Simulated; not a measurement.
# BaSnF6 (R-3): F_i (4-fold void), q = +1, part 2 of 2

How does the lattice of BaSnF6 (R-3) respond to F_i (4-fold void) at charge +1, and which states lie at the filling edge? The model is a cell of 64 host atoms with 1 F put in.

Plane-wave PAW DFT, PBEsol; relaxation and single points of a defect supercell at fixed charge in a uniform background.

So far. Step 2 (Relaxation, PBEsol): Among the atoms that came to bonding distance: F7–F65 1.67 Å (from 1.94); F13–F65 1.73 Å (from 1.90).

**3. Single point**

Level of this step: plane-wave PAW DFT, PBEsol; single point of a charged defect supercell on the structure relaxed with PBEsol.

The relaxed structure is kept and the sampling changed to a 2×2×2 shifted mesh. This run also reports how far each state near the gap is spread.

The sampling is now a 2×2×2 shifted mesh.

The input, qp1.point/input.yaml:

```yaml
crystal:
  checkpoint: "../qp1.relax.run"
  host: checkpoint
total_charge: 1
basis:
  ecutwfc: 420
  xc_grid: 2
hamiltonian:
  xc: pbesol
kpoints:
  mp_grid: { grid: [2, 2, 2], shift: [0.5, 0.5, 0.5] }
scf:
  occupations: { method: fermi_dirac, width: 0.01 }
  max_iter: 60
output:
  forces: true
  eigenvalues: true
  charged_corrections:
    epsilon: [2.44, 2.44, 2.55]
    static_epsilon: [10.54, 10.54, 10.08]
    defect_position: [0.369532, 0.310699, 0.035007]
  eigenstates: { localisation: true }
  populations: true
  band_densities: [{ bands: [v1, v1] }, { bands: [c1, c1] }]
  write_density: true
  write_potential: true
  volumetric_format: npy
checkpoint:
  read: "../qp1.relax.run"
  write: "../qp1.point.run"
  compress: false
  write_wavefunctions: false
  write_every: 100000
```

Run with:

```console
$ dft run input.yaml --threads 4 --pin off --max-ram 7536MiB --backend cpu --events-out ev --progress --plain --runs-dir out
```

Numbers of over 12 decimals in the logs are rounded to 6 here.

Output:

```text
[...]
crystal.checkpoint: the structure is that of <dir>, a `relax` run, at its step 12: its result, under pbesol at a charge of 1 e; 65 atoms read, 0 with a starting moment; crystal.structure_sha256 for this input is
[...]
Crystal: 65 atoms, lattice volume = 935.830 Å³
Basis set: ecut = 420 eV, 18341 PW (Γ), exchange–correlation on 144×144×144 points (8 copies of the dense FFT grid, shifted against one another)
Bands: 332, of which v1, the nominal top of the filled ones, is band 267 counted from 1 (266 counted from 0)
Symmetry: 1 space group operations
[...]
k-points: 4 of 8 (time reversal used)
[...]
Stability of the state it starts from, as read at its close in the unpolarized treatment: not read negative (Ritz values of 1 − χ₀K, real part plus size of imaginary part, from 1.0 to 1.1, by its mixing steps under no symmetry)
[...]
iter 1 solved again at ethr=1.18e-7 eV; its pass at ethr=3.10e-3 eV (dr2=6.31e-4 eV) is discarded
[...]
SCF iter   5: F=-133783.956361 eV  HF=-133783.956361 eV  |F-HF|=1.88e-8  |Δ(HF+E_count)|=   4.60e-8  Δρ=1.81e-6  dr2=2.74e-8  ethr=1.87e-11  ⟨swp⟩=10.2  Hψ=9808  notcnv=0
SCF 1 converged in 5 iterations: F = -133783.956361 eV  dr2 = 2.74e-8
[...]
SCF converged after 5 iterations
Free energy (F): -133783.956361 eV
[...]
Internal energy: -133783.956361 eV  (E = F + TS)
E sigma→0 (E₀):  -133783.956361 eV
Fermi energy:    3.998925 eV
[...]
--- Forces (eV/Å), atoms counted from 1 ---
  atom   1  Ba     0.00165966    -0.00160465    -0.00307832
  atom   2  Sn     0.00540313    -0.01064636    -0.00313220
  [... 1 atom left out ...]
  atom   4  F      0.00036633    -0.00162420    -0.00031260
  [... 2 atoms left out ...]
  atom   7  F     -0.00605960    -0.00306912     0.00417343
  atom   8  F     -0.00291571     0.00359166    -0.00077445
  [... 1 atom left out ...]
  atom  10  Sn    -0.00302089     0.00062263     0.00935904
  [... 2 atoms left out ...]
  atom  13  F      0.00150315    -0.00069576    -0.00123345
  atom  14  F      0.00542504     0.00213314     0.00267863
  [... 25 atoms left out ...]
  atom  40  F     -0.00616702     0.00278282    -0.00093050
  [... 8 atoms left out ...]
  atom  49  Ba     0.00179630    -0.00374994     0.00125725
  [... 15 atoms left out ...]
  atom  65  F      0.00151092     0.00981381    -0.00662467
  max |Σ_I F_I| component: 6.20e-5 eV/Å
[...]
F Makov-Payne    = n/a  (the rows are of the electrons' constant alone; dft place-levels tells what screens the charge)
[...]
--- Band table (eV) ---
[...]
[... further k-points left out ...]
--- Löwdin populations: 65 sites ---
  site symbol       q [e]
     0     Ba      8.1724
     1     Sn     12.0424
  [... 1 atom left out ...]
     3      F      7.5565
  [... 2 atoms left out ...]
     6      F      7.2090
     7      F      7.5416
  [... 1 atom left out ...]
     9     Sn     12.0355
  [... 2 atoms left out ...]
    12      F      7.2635
    13      F      7.5480
  [... 25 atoms left out ...]
    39      F      7.5603
  [... 8 atoms left out ...]
    48     Ba      8.1756
  [... 15 atoms left out ...]
    64      F      7.0412
  spilling = 0.005313 (of n_electrons = 534.000000)
--- Band densities, each state counted as filled ---
  window                                       electrons  max residual (eV)  cut levels
  bands: [v1, v1]                               2.000000             3.5e-9           0
  bands: [c1, c1]                               2.000000             4.4e-5           0
```

The job ended after 2.3 min (4 threads of Arm Neoverse V1, shared host; peak memory 5.1 GiB; 8.8 min of CPU time).

Under PBEsol at a 2×2×2 shifted mesh the largest force component on this structure is 0.01 eV/Å.

From eigenstates.tsv, first k-point; energies on the run's zero. The participation number counts the atoms that a state is spread over, of 65; bands count from 0.

| spin | band | energy (eV) | occupation | participation | largest share on | share |
| --- | --- | --- | --- | --- | --- | --- |
| both | 261 | 3.313 | 2.00 | 24.8 | F38 | 0.08 |
| both | 262 | 3.337 | 2.00 | 18.3 | F45 | 0.11 |
| both | 263 | 3.351 | 2.00 | 13.1 | F22 | 0.15 |
| both | 264 | 3.381 | 2.00 | 16.5 | F27 | 0.13 |
| both | 265 | 3.458 | 2.00 | 15.8 | F21 | 0.13 |
| both | 266 | 3.474 | 2.00 | 12.1 | F36 | 0.19 |
| both | 267 | 4.516 | 0.00 | 3.0 | F65 | 0.44 |
| both | 268 | 8.994 | 0.00 | 17.2 | Sn2 | 0.16 |
| both | 269 | 9.286 | 0.00 | 15.1 | Sn10 | 0.15 |
| both | 270 | 9.419 | 0.00 | 27.2 | Sn58 | 0.09 |
| both | 271 | 9.679 | 0.00 | 19.4 | Sn50 | 0.14 |

Under PBEsol at the first k-point of a 2×2×2 shifted mesh, the highest filled state is spread over 12 of 65 atoms, and the lowest empty one, 1.04 eV above it, is spread over 3 of 65 atoms.

Löwdin populations of the atoms near the centre, and their excess over far atoms of the same element, which can also hold differences between inequivalent host sites (the log counts sites from 0):

| atom | distance from the centre (Å) | electrons | excess |
| --- | --- | --- | --- |
| F65 | 0.03 | 7.041 | -0.525 |
| F7 | 1.66 | 7.209 | -0.357 |
| F13 | 1.74 | 7.264 | -0.302 |
| F40 | 2.38 | 7.560 | -0.005 |
| F14 | 2.43 | 7.548 | -0.018 |
| F4 | 2.46 | 7.557 | -0.009 |
| Ba49 | 2.63 | 8.176 | 0.002 |
| Sn2 | 2.88 | 12.042 | -0.010 |

Smooth density of the highest filled band in the ab plane at fractional z = 0.035, through the centre, with atoms of Ba and F within 0.45 Å of it.

Values in Å⁻³, 13 rows by 16 columns, each cell a mean:
```
0.00 0.00 0.00 0.00 0.00 0.00 0.00 0.00 0.00 0.00 0.00 0.00 0.00 0.00 0.00 0.00
0.00 0.00 0.00 0.00 0.00 0.00 0.00 0.00 0.00 0.00 0.00 0.00 0.00 0.00 0.00 0.00
0.00 0.00 0.00 0.00 0.00 0.00 0.00 0.00 0.00 0.00 0.00 0.00 0.00 0.00 0.00 0.00
0.00 0.00 0.00 0.00 0.00 0.00 0.00 0.00 0.00 0.00 0.00 0.00 0.00 0.00 0.00 0.00
0.00 0.00 0.00 0.00 0.01 0.00 0.00 0.00 0.00 0.00 0.00 0.00 0.00 0.00 0.00 0.00
0.00 0.00 0.00 0.00 0.00 0.00 0.00 0.00 0.00 0.00 0.00 0.00 0.00 0.00 0.00 0.00
0.00 0.00 0.00 0.00 0.00 0.00 0.00 0.00 0.00 0.00 0.00 0.00 0.00 0.00 0.00 0.00
0.00 0.00 0.00 0.00 0.00 0.00 0.00 0.00 0.00 0.00 0.00 0.00 0.00 0.00 0.00 0.00
0.00 0.00 0.00 0.00 0.00 0.01 0.00 0.00 0.00 0.01 0.00 0.00 0.00 0.00 0.00 0.00
0.00 0.00 0.00 0.00 0.00 0.00 0.00 0.00 0.00 0.01 0.01 0.00 0.00 0.00 0.00 0.00
0.00 0.00 0.00 0.00 0.00 0.00 0.00 0.00 0.00 0.00 0.00 0.01 0.09 0.04 0.00 0.00
0.00 0.00 0.00 0.00 0.00 0.00 0.00 0.00 0.00 0.00 0.00 0.02 0.11 0.03 0.00 0.00
0.00 0.00 0.00 0.00 0.00 0.00 0.00 0.00 0.00 0.00 0.00 0.00 0.00 0.00 0.00 0.00
```
Columns run along a (9.9 Å), rows up along b (9.9 Å). Atoms in or near the plane, at fractional coordinates: Ba at (0.99, 0.99), Ba at (0.00, 0.51), Ba at (0.51, 0.00), Ba at (0.52, 0.53), F at (0.37, 0.31).

Smooth density of the lowest empty band in the ab plane at fractional z = 0.035, through the centre, with atoms of Ba and F within 0.45 Å of it.

Ten steps, logarithmic in the rise over the least value, from '_' (0.0 Å⁻³) to '@' (1.6 Å⁻³), each cell a mean:
```
________________________________________________________
________________________________________________________
________________________________________________________
________________________________________________________
________________________________________________________
________________________________________________________
________________________________________________________
________________________________________________________
________________________________________________________
________________________________________________________
________________________________________________________
________________________________________________________
________________________________________________________
________________________________________________________
__________________::--::________________________________
________________::**%%++..______________________________
________________::**@@##--______________________________
__________________--****::______________________________
__________________..::..________________________________
________________________________________________________
________________________________________________________
________________________________________________________
________________________________________________________
________________________________________________________
```
Columns run along a (9.9 Å), rows up along b (9.9 Å). Atoms in or near the plane, at fractional coordinates: Ba at (0.99, 0.99), Ba at (0.00, 0.51), Ba at (0.51, 0.00), Ba at (0.52, 0.53), F at (0.37, 0.31).

Valence density in the ab plane at fractional z = 0.035, through the centre, with atoms of Ba and F within 0.45 Å of it. It is the smooth field of the valence electrons, not physical close to the nuclei.

Ten steps, logarithmic in the rise over the least value, from '_' (0 e/Å³) to '@' (11 e/Å³), each cell a mean:
```
++++==::____________..--++++==++++--..__________..==++++
++==--..____________..::==++++++--::____________..--==++
--::..______..________..::----::....____..________..::--
........__________________..........__________________..
....::::..__________________....::....__________________
..::::::..__________________..::::::..__________________
........______..::....______........____..::::::..______
......____..::==++==::______..::....__..--++++==::______
::::....__..==**##++--....::--==--::..::==**##++::....::
====--::..::==****++::..--==++++++==::::==++**==::::--==
++++==--....::----::..::==++++++++==::..::----::..--==++
==++++--..____....____::==++++++++==::__________..==++++
++++==::______________..--==++++==::..__________..--++++
====::..____________....::::--::::..____________..::====
::....__________..--====--......________....______....::
______________..--**%%%%++::____....____________________
__......______..==%%@@@@++::....::::..__________________
..::::..______..--**%%**--....::::::..__________________
........________..----::..____......______......________
......______..........________....____..::--==--..______
......____..------..______..::::..____::==****++::..__..
====--....::==++==::....::--====--::..::==****==::..::--
++++==::..::====--....::==++++++++--....--====::..--==++
==++++--....::::......--++++====++==..__..........--++++
```
Columns run along a (9.9 Å), rows up along b (9.9 Å). Atoms in or near the plane, at fractional coordinates: Ba at (0.99, 0.99), Ba at (0.00, 0.51), Ba at (0.51, 0.00), Ba at (0.52, 0.53), F at (0.37, 0.31).

From the caveats of place-levels on the PBEsol run of this state at a 2×2×2 shifted mesh, each cut to its opening words:

- charge +1: its alignment with the host at atomic sites is doubtful: the mean over the far sites moves by +0.1267 eV from their farther parts to their nearer, more than [...]
- charge +1: the far atoms show a dipole or second moment of the defect's charge, for which the correction takes or leaves out 0.135 eV: further moments aren't read, and [...]
- charge +1: its displacements don't fall off away from the defect: farther atoms stand 0.077 Å off the host's places

**4. Outcome**

* charge: +1
* total moment: none, the run has no spin polarisation
* energy gained in the first finished relaxation of this state as set up: 3.16 eV, from the start as set up
* largest displacement from the places given at the start: 0.47 Å
* neighbours of F65: F 1.67, F 1.73, F 2.37, F 2.43, F 2.44, Ba 2.65 Å
* correction by place-levels, image charge and alignment (PBEsol): 0.29 eV
* highest filled state at the first k-point: spread over 12 of 65 atoms
* lowest empty state at the first k-point: 1.04 eV above it, spread over 3 of 65 atoms

What this shows: At charge +1 the cell relaxes by 3.16 eV from its start (a figure that depends in part on that start) in its first finished relaxation; after the last one (PBEsol) atoms stand up to 0.47 Å from the places given at the start; at the first k-point the highest filled state is spread over 12 of 65 atoms and the lowest empty one lies 1.04 eV above it. place-levels (PBEsol) holds charge +1 at 0 μB, and puts (+1/0) at 0.03 eV above the valence top, with a gap of 5.25 eV. The energy fell by 3.163 eV from the randomly displaced start; against the sites as typed, F14 ends farthest off, by 0.47 Å, once the mean shift is taken out. Against a neutral run at the same places, place-levels reads the difference in charge as narrow (1.62 Å where it is widest against the cell, wide from 1.68 Å); the carrier so read can be that of either run. Keep in mind: PBEsol makes the gap too small and tends to spread out bound carriers; spin–orbit coupling, which can matter with heavy atoms, is left out.

[Logs are printed without paths, hosts, clocks, repeated set-up lines and the standing remarks that a program may print on its own settings, such as how far it seeks lower states.]

[Hosts, paths, dates, database ids (printed as entryN), source tags and the programs' standing remarks are cut or masked in the printed files.]

[A defect's name tells the site on which it was built; relaxed atoms can leave that site.]

[For some hosts the program warned that the k-mesh of the response run may be too coarse for force constants and the static dielectric constant; such warnings are not shown here.]
